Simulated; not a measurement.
# Polarisability and absorbance of two-dimensional MoSeS (model structure), part 2 of 2

Aim: how much light one layer of MoSeS (model structure) absorbs, and at which energies. The structure is a model built here, which may or may not match a known phase.

DFT, PBE, plane-wave PAW, default files, scalar-relativistic, independent-particle optical response without local fields.

So far: The starting structure; Relaxation.

## Step 3: Ground state and bands

The self-consistent density comes first; it also tells whether there is a gap, which decides the occupations and the need for a Drude term.

This step: DFT, PBE, plane-wave PAW, default files, scalar-relativistic, ground state.

File input.yaml:

```yaml
crystal:
  lattice:
    - [3.2512154786, 0.0, 0.0]
    - [1.6256077393, 2.8156351977, 0.0]
    - [0.0, 0.0, 30.1908472798]
  atoms:
    - { symbol: Mo, position: [0.6666666667, 0.6666666667, 0.3141024218] }
    - { symbol: Se, position: [0.0, 0.0, 0.3705413678] }
    - { symbol: S, position: [0.0, 0.0, 0.2634883965] }
  periodic: [true, true, false]
kpoints:
  mp_grid: { grid: [9, 9, 1] }
  band_path:
    path:
      - [0.0, 0.0, 0.0]
      - [0.0, -0.5, 0.0]
      - [0.33333333, -0.33333333, 0.0]
      - [0.0, 0.0, 0.0]
    npoints: 20
scf:
  occupations: { method: fermi_dirac, width: 0.05 }
  n_extra_bands: 7
hamiltonian:
  xc: pbe
  pseudopotentials: { kind: paw }
output:
  forces: true
  stress: true
  populations: true
  write_bands: true
  write_density: true
  write_potential: true
  elf: true
  volumetric_format: npy
```

Started as:

```
$ dft run input.yaml --threads 4 --pin off --max-ram 8192MiB --backend cpu --events-out ev --progress --plain --runs-dir out
```

Numbers of over 12 decimals in the logs are rounded to 6 here.

Output:

```text
[...]
Crystal: 3 atoms, lattice volume = 276.374 Å³
Basis set: ecut = 420 eV, 5489 PW (Γ), exchange–correlation on 48×48×432 points (8 copies of the dense FFT grid, shifted against one another)
Bands: 25, of which v1, the nominal top of the filled ones, is band 18 counted from 1 (17 counted from 0)
Symmetry: 6 space group operations
[...]
k-points: 12 of 81 (time reversal used)
[...]
SCF iter   1: F=—  HF=-11329.496617 eV  |F-HF|=—  |Δ(HF+E_count)|=         —  Δρ=2.90e-3  dr2=1.40e-1  ethr=1.77e-3  ⟨swp⟩=14.9  Hψ=2533  notcnv=0
[...]
SCF iter   9: F=-11329.494287 eV  HF=-11329.494287 eV  |F-HF|=5.38e-8  |Δ(HF+E_count)|=   1.63e-7  Δρ=3.03e-6  dr2=6.33e-8  ethr=2.78e-10  ⟨swp⟩=28.2  Hψ=3334  notcnv=0
SCF 1 converged in 9 iterations: F = -11329.494287 eV  dr2 = 6.33e-8
[...]
NSCF: frozen V_eff on 61 k-points
WARN: The output density's exchange-correlation potential varies sharply where the density is thin. Do not read a vacuum level from v_tot or v_xc, or from such a field of the output density. On a cell that repeats whose density bears no net charge and no dipole along the vacuum's axis use v_es (v_loc + v_h of the components); under efield.dipole_correction with no amplitude use v_es + v_field, which holds any externa [...]
SCF converged after 9 iterations
Free energy (F): -11329.494287 eV
[...]
Internal energy: -11329.494287 eV  (E = F + TS)
E sigma→0 (E₀):  -11329.494287 eV
Entropy (-TS):   -0.000000 eV (-0.000 meV/atom)
Fermi energy:    -4.852284 eV
[...]
--- Forces (eV/Å), atoms counted from 1 ---
  atom   1  Mo     0.00000000     0.00000000    -0.00020458
  atom   2  Se     0.00000000     0.00000000     0.00014486
  atom   3  S      0.00000000     0.00000000     0.00001811
  max |Σ_I F_I| component: 4.16e-5 eV/Å
--- 2D stress c σ (N/m, compression-positive) ---
        0.001033      -0.000000       0.000000
       -0.000000       0.001033       0.000000
        0.000000       0.000000       0.000000
  P = ½ c Tr σ = 0.0010 N/m
--- Band table (eV; the first three rows and the last of 12) ---
  k-point 0: bands = [... 14 lower, -7.5327, -6.8425, -6.8425, -5.6447, -2.8442, -2.8442, -2.5215, -2.5215, ... 3 higher]
  k-point 1: bands = [... 14 lower, -7.9102, -7.0594, -6.7232, -5.7233, -3.1802, -3.0256, -2.8000, -2.5238, ... 3 higher]
  k-point 2: bands = [... 14 lower, -7.9414, -7.1741, -6.9417, -6.1458, -3.6997, -3.2220, -2.9534, -2.0392, ... 3 higher]
  k-point 11: bands = [... 14 lower, -9.0932, -8.5172, -7.7343, -5.6564, -4.0899, -2.8074, -2.3472, -1.0587, ... 3 higher]
  the weakly bound empty levels are not read free of the cell's end (no_gap_told)
--- Löwdin populations: 3 sites ---
  site symbol       q [e]
     0     Mo     13.7008
     1     Se     16.0372
     2      S      6.0749
  spilling = 0.005197 (of n_electrons = 36.000000)
```

Elapsed: 7.4 s, on 4 threads of Arm Neoverse V2, shared host; peak memory 0.65 GiB; 28 s of CPU time.

Numbers from this step:

```
free energy                  : -11329.4943 eV
Fermi energy                 : -4.852 eV
gap by band count            : 1.555 eV
electrons                    : 36
symmetry operations          : 6
gap on the path              : 1.555 eV
least direct gap on the path : 1.567 eV
```

There is a gap, 1.55 eV on the path, so no carriers' term is needed.

The electronic bands at the labelled points (eV, zero at the Fermi level; v1 is the highest filled band, c1 the lowest empty one):

```csv
point,v4,v3,v2,v1,c1,c2,c3,c4
Γ,-2.68,-1.99,-1.99,-0.79,2.01,2.01,2.33,2.33
halfway,-3.17,-2.24,-2.19,-1.43,1.14,1.53,2.02,2.93
M,-3.75,-2.66,-1.55,-1.41,1.27,1.70,2.88,3.37
halfway,-3.82,-3.07,-2.65,-1.04,1.16,1.99,2.52,3.34
K,-4.24,-3.67,-2.88,-0.80,0.76,2.04,2.50,3.79
halfway,-3.80,-2.58,-1.95,-1.39,0.94,1.50,1.82,3.21
Γ,-2.68,-1.99,-1.99,-0.79,2.01,2.01,2.33,2.33
```

Electrostatic potential energy in the ca plane at fractional y = 0.000, with atoms of Se and S within 0.2 Å of it. With pseudopotentials it is smooth inside the atoms' cores, unlike the true potential.

Values in eV, 5 rows by 16 columns, each cell a mean:
```
  0   0   0   0  -2 -27 -21  -6 -20 -20  -3   0   0   0   0   0
  0   0   0   0  -1  -7  -9 -13 -10 -10  -1   0   0   0   0   0
  0   0   0   0   0  -2  -8 -19  -6  -3  -1   0   0   0   0   0
  0   0   0   0  -1 -13 -12 -10 -14 -15  -2   0   0   0   0   0
  0   0   0   0  -3 -29 -23  -5 -19 -18  -4   0   0   0   0   0
```
Atoms in or near the plane, at fractional coordinates: Se at (0.37, 0.00), S at (0.26, 0.00).

Valence density in the ca plane at fractional y = 0.000, with atoms of Se and S within 0.2 Å of it. It is the smooth field of the valence electrons, not physical close to the nuclei.

Ten steps, logarithmic in the rise over the least value, from '0' (0 e/Å³) to '9' (26 e/Å³), each cell a mean:
```
00000000000012332321112588521000000000000000
00000000000001233321112344310000000000000000
00000000000000112112211121100000000000000000
00000000000000001112221111000000000000000000
00000000000000011112221111000000000000000000
00000000000001122221112222210000000000000000
00000000000001333321112466421000000000000000
00000000000012321321112699621000000000000000
```
Atoms in or near the plane, at fractional coordinates: Se at (0.37, 0.00), S at (0.26, 0.00).

## Step 4: Spectrum

With the density converged, the vertical transitions are summed over the zone.

This step: DFT, PBE, plane-wave PAW, default files, scalar-relativistic, independent-particle optical response without local fields.

input.yaml, the sections that differ from step 3:

```yaml
kpoints:
  mp_grid: { grid: [9, 9, 1] }
scf:
  occupations: { method: fixed }
output:
  optics:
    e_range: [0, 20]
    de: 0.05
    sigma: 0.15
    nscf_kmesh: { grid: [18, 18, 1] }
    bands: { spectra_wanted_up_to: 20 }
# crystal, hamiltonian: as in step 3
```

Output:

```text
[...]
Crystal: 3 atoms, lattice volume = 276.374 Å³
Basis set: ecut = 420 eV, 5489 PW (Γ)
Bands: 22, of which v1, the nominal top of the filled ones, is band 18 counted from 1 (17 counted from 0)
Symmetry: 6 space group operations
[...]
k-points: 12 of 81 (time reversal used)
[...]
SCF iter   1: F=—  HF=-11329.496259 eV  |F-HF|=—  |Δ(HF+E_count)|=         —  Δρ=2.91e-3  dr2=1.42e-1  ethr=1.77e-3  ⟨swp⟩=7.2  Hψ=1410  notcnv=0  defer=23
[...]
SCF iter  12: F=-11329.494258 eV  HF=-11329.494258 eV  |F-HF|=5.09e-11  |Δ(HF+E_count)|=  1.64e-11  Δρ=3.39e-8  dr2=4.29e-12  ethr=1.00e-12  ⟨swp⟩=9.9  Hψ=1677  notcnv=0
SCF 1 converged in 12 iterations: F = -11329.494258 eV  dr2 = 4.29e-12
[...]
output.optics: what the bands over the 99 summed would add to eps1, eps2 and the energy-loss function is held between a lower and an upper bound (5 Lanczos steps). eps1, eps2 and their loss function (loss_summed_bands) are given on every row as the summed bands alone make them. Along an axis, on a row where the two bounds hold the loss function to about 1 % of the greater of itself and 0.5 % of |1/eps|, its cell (loss_completed) is given, with the completed eps1 and eps2 that it is formed of (a cell that is left empty reads nan in the table and null in the record). The two bounds hold it so along every axis on all 401 rows up to 20.000 eV. [rest of the remark cut]
SCF converged after 12 iterations
Free energy (F): -11329.494258 eV
[...]
Internal energy: -11329.494258 eV  (E = F + TS)
E sigma→0 (E₀):  -11329.494258 eV
Fermi energy:    -5.644374 eV
[...]
--- Band table (eV; the first three rows and the last of 12) ---
  k-point 0: bands = [... 14 lower, -7.5324, -6.8422, -6.8422, -5.6444, -2.8439, -2.8439, -2.5213, -2.5213]
  k-point 1: bands = [... 14 lower, -7.9099, -7.0591, -6.7230, -5.7230, -3.1799, -3.0252, -2.7997, -2.5235]
  k-point 2: bands = [... 14 lower, -7.9410, -7.1738, -6.9414, -6.1455, -3.6994, -3.2217, -2.9530, -2.0389]
  k-point 11: bands = [... 14 lower, -9.0929, -8.5169, -7.7341, -5.6561, -4.0896, -2.8072, -2.3469, -1.0584]
```

The job ended after 86 s (4 threads; peak memory 1.5 GiB; 5.6 min of CPU time).

This step gave:

* static polarisability along x: 7.976 Å
* onset (0.5 % absorbance, or the direct gap if higher): 1.567 eV
* strongest absorbance peak: 2.922 eV
* peak absorbance: 23.52 %
* least direct gap on the mesh: 1.567 eV
* bands summed: 99
* spectra valid up to: 27.51 eV
* program's estimate of the k-sum error in Im epsilon: 0.04 %
* electrons in the f-sum: 22.11

The absorbance of the free sheet, E ∥ x or y has structure finer than the step of the table below, so its rows give means over 0.5 eV, whole bins alone (the curve runs from 0 to 20 eV). Peaks (eV: height): 2.90: 23.4, 3.55: 18.1, 4.85: 16.8, 5.85: 15.2, 10.10: 16.5.

Absorbance of the free sheet, E ∥ x or y against photon energy; means over each step:

photon energy (eV), absorbance of the free sheet, E ∥ x or y (%) and a bar:
```
      1.0        0.0 
      1.5        1.7 ###
      2.0        5.8 #########
      2.5       16.2 #########################
      3.0       19.4 ##############################
      3.5       16.6 ##########################
      4.0       17.0 ##########################
      4.5       14.1 ######################
      5.0       14.9 #######################
      5.5       13.9 ######################
      6.0       14.6 #######################
      6.5       10.2 ################
      7.0        7.6 ############
      7.5        6.2 ##########
      8.0        4.9 ########
      8.5        7.6 ############
      9.0        8.6 #############
      9.5       10.7 #################
     10.0       15.5 ########################
     10.5       15.4 ########################
     11.0       14.2 ######################
     11.5       12.4 ###################
     12.0       10.6 ################
     12.5       10.6 ################
     13.0       10.4 ################
     13.5        8.3 #############
     14.0        8.5 #############
     14.5        7.6 ############
     15.0        7.5 ############
     15.5        6.0 #########
     16.0        5.4 ########
     16.5        4.8 #######
     17.0        4.2 ######
     17.5        3.8 ######
     18.0        2.9 ####
     18.5        2.5 ####
     19.0        2.4 ####
     19.5        2.2 ###
```

The Im polarisability per area, E ∥ x or y by photon energy; read off at these points:

| photon energy (eV) | Im polarisability per area, E ∥ x or y (Å) |
| --- | --- |
| 1.00 | 0 |
| 1.50 | 1.28 |
| 2.00 | 4.33 |
| 2.50 | 14.1 |
| 2.90 | 17.0 |
| 3.00 | 14.9 |
| 3.50 | 9.88 |
| 4.00 | 8.54 |
| 4.50 | 5.23 |
| 4.85 | 6.62 |
| 5.00 | 5.81 |
| 5.50 | 4.96 |
| 6.00 | 4.69 |
| 6.50 | 2.84 |
| 7.00 | 1.92 |
| 7.50 | 1.44 |
| 8.00 | 1.02 |
| 8.50 | 1.55 |
| 9.00 | 1.61 |
| 9.50 | 1.93 |
| 10.00 | 3.06 |
| 10.50 | 2.70 |
| 11.00 | 2.38 |
| 11.50 | 1.91 |
| 12.00 | 1.54 |
| 12.50 | 1.55 |
| 13.00 | 1.45 |
| 13.50 | 1.03 |
| 14.00 | 1.05 |
| 14.50 | 0.897 |
| 15.00 | 0.918 |
| 15.50 | 0.645 |
| 16.00 | 0.557 |
| 16.50 | 0.466 |
| 17.00 | 0.395 |
| 17.50 | 0.357 |
| 18.00 | 0.251 |
| 18.50 | 0.210 |
| 19.00 | 0.209 |
| 19.50 | 0.176 |
| 20.00 | 0.159 |

The Re polarisability per area, E ∥ x or y by photon energy:

```csv
photon energy (eV),"Re polarisability per area, E ∥ x or y (Å)"
0,7.98
1,9.12
2,12.1
3,-0.567
4,-0.326
5,-2.22
6,-2.19
7,-1.51
8,-0.399
9,0.0711
10,0.141
11,-1.15
12,-1.33
13,-1.30
14,-1.06
15,-1.19
16,-1.07
17,-0.968
18,-0.841
19,-0.704
20,-0.618
```

## Step 5: Static response with local fields

Perturbation theory gives the static response with local fields and the functional's kernel, and it needs no empty bands.

This step: DFT, PBE, plane-wave PAW, default files, scalar-relativistic, static field response by perturbation theory with local fields.

input.yaml: that of step 4 with these lines changed.

```diff
@@ -17,8 +17,2 @@
   pseudopotentials: { kind: paw }
-output:
-  optics:
-    e_range: [0, 20]
-    de: 0.05
-    sigma: 0.15
-    nscf_kmesh: { grid: [18, 18, 1] }
-    bands: { spectra_wanted_up_to: 20 }
+dielectric: {}
```

Output:

```text
[...]
Crystal: 3 atoms, lattice volume = 276.374 Å³
Basis set: ecut = 420 eV, 5489 PW (Γ), exchange–correlation on 48×48×432 points (8 copies of the dense FFT grid, shifted against one another)
Bands: 22, of which v1, the nominal top of the filled ones, is band 18 counted from 1 (17 counted from 0)
Symmetry: 6 space group operations
k-points: 25 of 81 (irreducible under 2 space group operations, time reversal used)
[...]
SCF iter   1: F=—  HF=-11329.496160 eV  |F-HF|=—  |Δ(HF+E_count)|=         —  Δρ=2.91e-3  dr2=1.42e-1  ethr=1.77e-3  ⟨swp⟩=7.3  Hψ=2942  notcnv=0  defer=48
[...]
SCF iter  11: F=-11329.494287 eV  HF=-11329.494287 eV  |F-HF|=1.35e-10  |Δ(HF+E_count)|=   2.56e-9  Δρ=1.10e-7  dr2=9.82e-11  ethr=1.00e-12  ⟨swp⟩=9.0  Hψ=3453  notcnv=0
SCF 1 converged in 11 iterations: F = -11329.494287 eV  dr2 = 9.82e-11
[...]
DFPT response loops at Γ: preconditioner auto → none (the input reference at scf.mixing.eps_inf says where Resta's filter doesn't serve); β = 0.50; Broyden in place of MSR1
── the response to a field inside a basis, on 12×12×1 k-points: an SCF that follows is theirs, and a resumed run solves both again ──
Bands: 19, of which v1, the nominal top of the filled ones, is band 18 counted from 1 (17 counted from 0)
k-points: 42
[...]
Eigensolver: Dense (42 Hₖ)
SCF iter   1: F=—  HF=-11329.485125 eV  |F-HF|=—  |Δ(HF+E_count)|=         —  Δρ=9.64e-5  dr2=4.83e-6  ethr=1.00e-1
[...]
SCF iter   4: F=-11329.485130 eV  HF=-11329.485130 eV  |F-HF|=1.73e-8  |Δ(HF+E_count)|=   2.09e-7  Δρ=3.91e-6  dr2=4.31e-8  ethr=3.70e-9
SCF 1 converged in 4 iterations: F = -11329.485130 eV  dr2 = 4.31e-8
[...]
SCF converged after 11 iterations
Free energy (F): -11329.494287 eV
[...]
Internal energy: -11329.494287 eV  (E = F + TS)
E sigma→0 (E₀):  -11329.494287 eV
Fermi energy:    -5.644531 eV
[...]
--- Band table (eV; the first three rows and the last of 25) ---
  k-point 0: bands = [... 14 lower, -7.5326, -6.8424, -6.8424, -5.6445, -2.8440, -2.8440, -2.5214, -2.5214]
  k-point 1: bands = [... 14 lower, -7.9101, -7.0592, -6.7231, -5.7232, -3.1801, -3.0254, -2.7998, -2.5237]
  k-point 2: bands = [... 14 lower, -7.9412, -7.1740, -6.9416, -6.1456, -3.6996, -3.2219, -2.9532, -2.0390]
  k-point 24: bands = [... 14 lower, -8.6956, -8.5077, -7.4867, -5.8996, -3.7765, -2.8311, -2.5597, -1.3021]
--- Dielectric response (ions clamped): 3 representative field directions + reference, inside a basis on a mesh of 144 k-points (Σ response iterations 21) ---
  ε∞ (high-frequency dielectric tensor):
        4.148062     0.000000     0.000000
        0.000000     4.148062     0.000000
        0.000000     0.000000     1.176670
  α∞ (the layer's polarisability for a field applied outside it; Å, Gaussian; ε∞ is over the cell's 30.191 Å):
        7.563254     0.000000     0.000000
        0.000000     7.563254     0.000000
        0.000000     0.000000     0.424451
  Born effective charges Z* (e; rows j = field, columns β = displacement):
    site 0:
        -1.39377   -0.00000   -0.00000
        -0.00000   -1.39377    0.00000
        -0.00000    0.00000   -0.07854
    site 1:
         0.96877   -0.00000    0.00000
         0.00000    0.96877   -0.00000
         0.00000   -0.00000    0.04564
    site 2:
         0.42500    0.00000    0.00000
         0.00000    0.42500    0.00000
         0.00000    0.00000    0.03289
  Z* charge neutrality: 7.783e-4 e pre-enforcement
  solved inside a basis spanned on kpoints, on 12×12×1 k-points transformed towards the longest dipole: ε∞ is read to err by 1.3e-2, Z* by 1.7e-2 e (field_mesh: kpoints solves on kpoints); Z* is corrected for what the basis lacks
```

The job ended after 42 s (4 threads; peak memory 1.2 GiB; 2.6 min of CPU time).

This step gave:

- static polarisability along x: 7.563 Å

Polarisability per area with local fields (Å):

```
7.56 0.00 0.00
0.00 7.56 0.00
0.00 0.00 0.42
```

Diagonal elements. Born, by row:

```
atom  Z*xx (e)  Z*yy (e)  Z*zz (e)
 Mo1    -1.394    -1.394    -0.079
 Se2     0.969     0.969     0.046
  S3     0.425     0.425     0.033
```

The principal values of the polarisability per area with local fields are 0.42, 7.56 and 7.56 Å.

## Step 6: Outcome

```json
{
  "gap on the path": "1.55 eV",
  "least direct gap on the path": "1.57 eV",
  "static polarisability along x": "7.98 Å",
  "onset (0.5 % absorbance, or the direct gap if higher)": "1.57 eV",
  "strongest absorbance peak": "2.92 eV",
  "peak absorbance": "23.5 %",
  "static polarisability along x (static response with local fields)": "7.56 Å"
}
```

**Reading.** At this level (PBE, independent particles) the MoSeS sheet has a static in-plane polarisability of 7.98 Å (7.56 Å with local fields) and absorbs 10.1 % of green light at normal incidence. The gap on the path, 1.55 eV, is indirect by a hair: the least direct gap lies 12 meV higher. Lines 0.15 eV wide carry a tail of absorption under the direct gap, past the threshold already at 1.43 eV. In the base run the highest peak of the absorbance is 23.5 % of normally incident light, at 2.92 eV (E ∥ x, up to 20 eV). With local fields and the functional's kernel the static response is 7.56 against 7.98 for independent particles (-5 %). In the base spectrum excitons and phonon-assisted transitions are missing, and so are local fields; PBE gaps are as a rule too small, which pulls the onset down and the polarisability up. In the base run ε includes the program's bounded estimate of what the bands above those summed add. In the base run the cell is 30.2 Å high, and the in-plane polarisability is (ε − 1) times that height over 4π; a run in another cell uses its own height.

[Logs are printed without paths, hosts, clocks, repeated set-up lines and the standing remarks that a program may print on its own settings, such as how far it seeks lower states.]

[Hosts, paths, dates, database ids (printed as entryN), source tags and the programs' standing remarks are cut or masked in the printed files.]
